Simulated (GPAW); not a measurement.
An input for GPAW 26.7.0 (RbBr (Fm-3m)):

```python
import json
import numpy as np
from gpaw.mpi import world
from gpaw import GPAW

calc = GPAW('gs.gpw').fixed_density(kpts={'size': (4, 4, 4), 'gamma': True},
    parallel={'domain': 1, 'band': 1},
    txt='nscf.txt')
calc.diagonalize_full_hamiltonian(nbands=140)
calc.write('full.gpw', mode='all')
res = {}
kpts = calc.get_ibz_k_points()
res['kpts'] = kpts
res['eigenvalues'] = [calc.get_eigenvalues(kpt=k) for k in range(len(kpts))]
res['n_electrons'] = calc.get_number_of_electrons()

if world.rank == 0:
    with open('result.json', 'w') as f:
        json.dump(res, f, default=lambda x: x.tolist())
```

The database entry behind the starting cell differs from later determinations by our own check (about 0.5 % short), so it need not match the best structure at ambient conditions.

```sh
mpirun -n 4 gpaw python run.py
```

The stored states that it reads are on a 4×4×4 mesh. Symmetry: Fm-3m, No. 225, cubic system. Conventional cell: a = 6.854 Å, b = 6.854 Å, c = 6.854 Å, α = 90.00°, β = 90.00°, γ = 90.00°. Nearest to Rb lie 6 Br at 3.43 Å. Br has 6 Rb at 3.43 Å nearest. Farther neighbours and most contacts between anions are not listed.

Estimate wall time and host memory on 4 MPI ranks of Arm Neoverse V1, shared host.

It took 18 s; on shared hardware allow 8.8 s to 35 s. Peak host memory was 1.6 GiB.

[Paths, hosts, dates, memory and timing lines, banners, echoed tables and standing remarks are left out of the program output.]

[Logs are printed without paths, hosts, clocks, repeated set-up lines and the standing remarks that a program may print on its own settings, such as how far it seeks lower states.]

[Runs of the session that timed out or met a known fault of the program may be left out.]

[Hosts, paths, dates, database ids (printed as entryN), source tags and the programs' standing remarks are cut or masked in the printed files.]
